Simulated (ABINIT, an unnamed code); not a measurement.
An input for ABINIT 10.8.3 (HgS (Cinnabar)):

```
acell 3*1.0 Angstrom
rprim 
  4.145000000008 -0.000000000002 0.000000000000
  -2.072500000002 3.589675298694 0.000000000000
  0.000000000000 0.000000000000 9.496000000000
ntypat 2
znucl 80 16
natom 6
typat 1 1 1 2 2 2
xred 
  0.719800000000 0.000000000000 0.666666666667
  0.000000000000 0.719800000000 0.333333333333
  0.280200000000 0.280200000000 0.000000000000
  0.488900000000 0.000000000000 0.166666666667
  0.000000000000 0.488900000000 0.833333333333
  0.511100000000 0.511100000000 0.500000000000
pp_dirpath "pseudos"
pseudos "Hg.upf, S.upf"
ecut 29
ngkpt 3 3 2
nshiftk 1
shiftk 0 0 0
kptopt 1
chksymbreak 0
istwfk *1
occopt 1
irdwfk 1
optdriver 4
nband 460
gwcalctyp 0
ecutsigx 29
symsigma 1
nkptgw 1
kptgw 
  0.0000000000 0.0000000000 0.0000000000
bdgw 
  38 42
ecuteps 8
irdscr 1
ppmodel 1
indata_prefix "in"
outdata_prefix "out"
tmpdata_prefix "tmp"
```

```sh
OMP_NUM_THREADS=1 mpirun -n 8 abinit run.abi > log
```

**Question.** How long will it take on 8 MPI ranks of Arm Neoverse V2, shared host, and how much memory?

It took 78 s; on shared hardware allow 39 s to 2.6 min. Peak host memory was 6.1 GiB.

[Paths, hosts, dates, memory and timing lines, banners, echoed tables and standing remarks are left out of the program output.]

[Logs are printed without paths, hosts, clocks, repeated set-up lines and the standing remarks that a program may print on its own settings, such as how far it seeks lower states.]

[Runs of the session that timed out or met a known fault of the program may be left out.]

[Hosts, paths, dates, database ids (printed as entryN), source tags and the programs' standing remarks are cut or masked in the printed files.]

[G0W0 gaps are taken among the corrected bands and points alone; a level outside them can change the order at an edge.]

[Where the unnamed code stands beside ABINIT at settings called matched, ABINIT's density can come from a denser mesh and the files from another edition; pairs whose starting gaps differed by over 0.03 eV were left out, so agreement reads better than it is.]
